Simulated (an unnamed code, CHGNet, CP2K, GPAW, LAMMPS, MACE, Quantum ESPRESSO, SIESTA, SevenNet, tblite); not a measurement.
# Which run comes nearest? Water on Al(100) at 300 K (96 atoms)

The cell holds 96 atoms: 36 Al, 20 O and 40 H. Its edges and angles: a = 8.591 Å, b = 8.591 Å, c = 16.805 Å, α = 90.0°, β = 90.0°, γ = 90.0°. It derives from Al (Al(100), 4 layers of 3 x 3 atoms, a = 4.05 A). 20 H2O placed at random, at 0.997 g/cm³, on a fixed slab of Al(100), 4 layers of 3 x 3 atoms, a = 4.05 Å, filling the gap to the slab's periodic image; overlaps pushed apart, then 10 ps at 400 K with 12-6 metals of Heinz, Vaia, Farmer and Naik (J. Phys. Chem. C 112, 17281 (2008)); SPC/E water (Berendsen, Grigera and Straatsma, J. Phys. Chem. 91, 6269 (1987)). Snapshot after 20 ps at 300 K and fixed volume. Regions: solid, 36 atoms (36 Al); liquid, 60 atoms (20 O and 40 H).

Geometry: as built.

The reference, a calculation:

```
method                 : Kohn-Sham DFT, PBE, PAW, plane waves (unnamed code); cutoff 420 eV, Γ point, fermi-dirac smearing of 0.05 eV; PAW set soft_2
r.m.s. force component : 0.5394 eV/Å
longest force          : 1.726 eV/Å
pressure               : -0.3417 GPa
SCF cycles             : 14
time                   : 7.2 s on 8 threads of Arm Neoverse V2, shared host
CPU time               : 46 s
```

**Question.** The same geometry is run in other programs. How far does each lie from the reference?
- CP2K PBE, SZV-MOLOPT-SR, 600/50 Ry, diagonalisation (CP2K 2026.2; 1 thread)
- CP2K PBE, DZVP-MOLOPT-SR, 420/50 Ry, diagonalisation (CP2K 2026.2; 2 threads)
- GPAW PBE, LCAO szp(dzp), h 0.18 Å (GPAW 26.7.0; 1 thread)
- SevenNet l3i5 potential (SevenNet l3i5; 1 thread)
- MACE MP-0b3 medium potential (MACE MP-0b3 medium; 1 thread)
- CP2K PBE+D3, DZVP-MOLOPT-SR, 600/50 Ry, diagonalisation (CP2K 2026.2; 2 threads)
- SIESTA PBE, DZP, shift 0.01 Ry, mesh 150 Ry (SIESTA 5.4.2; 1 thread)
- SIESTA optB88-vdW, PBE potentials, DZP, shift 0.01 Ry, mesh 500 Ry (SIESTA 5.4.2; 4 MPI ranks)
- GPAW PBE, LCAO dzp, h 0.18 Å, other mixer settings (GPAW 26.7.0; 2 MPI ranks)
- CP2K PBE, DZVP-MOLOPT-SR, 600/50 Ry, diagonalisation (CP2K 2026.2; 2 threads)

Differences are against the plane-wave reference, forces as r.m.s. over components; share is that over the reference's r.m.s. force, slope the least-squares factor from reference forces to these. Total energies of different programs have different zeros and aren't compared.

```csv
run,"Δ force, r.m.s. (meV/Å)",share (%),slope,Δ pressure (GPa),cores,CPU time,memory (GiB)
reference,-,-,-,-,8,46 s,1.2
"CP2K PBE, SZV-MOLOPT-SR, 600/50 Ry, diagonalisation (coarse)",1323,245,-0.424,7.46,1,-,-
"CP2K PBE, DZVP-MOLOPT-SR, 420/50 Ry, diagonalisation (coarse)",49.2,9.12,1.014,-0.064,2,-,-
"GPAW PBE, LCAO szp(dzp), h 0.18 Å (coarse)",1219,226,-0.210,-,1,-,-
SevenNet l3i5 potential,234,43.4,0.679,-0.38,1,-,-
MACE MP-0b3 medium potential,287,53.2,0.620,-0.740,1,-,-
"CP2K PBE+D3, DZVP-MOLOPT-SR, 600/50 Ry, diagonalisation",39.3,7.29,1.024,-1.06,2,-,-
"SIESTA PBE, DZP, shift 0.01 Ry, mesh 150 Ry (coarse)",173,32.0,0.820,-0.354,1,-,-
"SIESTA optB88-vdW, PBE potentials, DZP, shift 0.01 Ry, mesh 500 Ry",212,39.3,0.747,0.967,4,-,-
"GPAW PBE, LCAO dzp, h 0.18 Å, other mixer settings",311,57.7,0.687,-,2,-,-
"CP2K PBE, DZVP-MOLOPT-SR, 600/50 Ry, diagonalisation",37.3,6.92,1.014,-0.0723,2,-,-
```

Rows marked coarse were listed beforehand as settings not expected to be converged; some can still land near the reference.

CPU time is summed over cores on a shared host, where runs went side by side, so it is rough.

The PBE runs in local orbitals, coarse settings apart, differ by 6.9 % (CP2K PBE, DZVP-MOLOPT-SR, 600/50 Ry, diagonalisation) to 58 % (GPAW PBE, LCAO dzp, h 0.18 Å, other mixer settings); basis, grid and potentials can all enter. Machine-learned potentials differ by 43 % (SevenNet l3i5 potential) to 53 % (MACE MP-0b3 medium potential); they were trained on other programs' data. Among those trained on PBE data the slope goes as low as 0.62, with a correlation of 0.86, so directions differ as well as sizes. Rows with another functional or a dispersion term differ by 7.3 % (CP2K PBE+D3, DZVP-MOLOPT-SR, 600/50 Ry, diagonalisation) to 39 % (SIESTA optB88-vdW, PBE potentials, DZP, shift 0.01 Ry, mesh 500 Ry), which mixes the change of model with differences of basis and potentials, some of them made for another functional. Runs with settings chosen to be coarse differ by 9.1 % (CP2K PBE, DZVP-MOLOPT-SR, 420/50 Ry, diagonalisation) to 245 % (CP2K PBE, SZV-MOLOPT-SR, 600/50 Ry, diagonalisation), their programs' other errors included. With short bonds to hydrogen, sets of potentials differ among themselves by several per cent in forces even at converged cutoffs, so the reference isn't exact here either. Machine-learned potentials mimic data converged in k, so the reference's own k-point error enters their differences. The network of contacts between molecules at the start is that of the classical potential that made the cell, and needn't be the one that DFT or experiment would give. The electronic-structure runs sample only Γ, in a cell whose shortest periodic width is 9 Å, which is coarse for a cell with partly filled levels.

[Logs are printed without paths, hosts, clocks, repeated set-up lines and the standing remarks that a program may print on its own settings, such as how far it seeks lower states.]

[Hosts, paths, dates, database ids (printed as entryN), source tags and the programs' standing remarks are cut or masked in the printed files.]

[This study's Quantum ESPRESSO runs used version 7.5.]
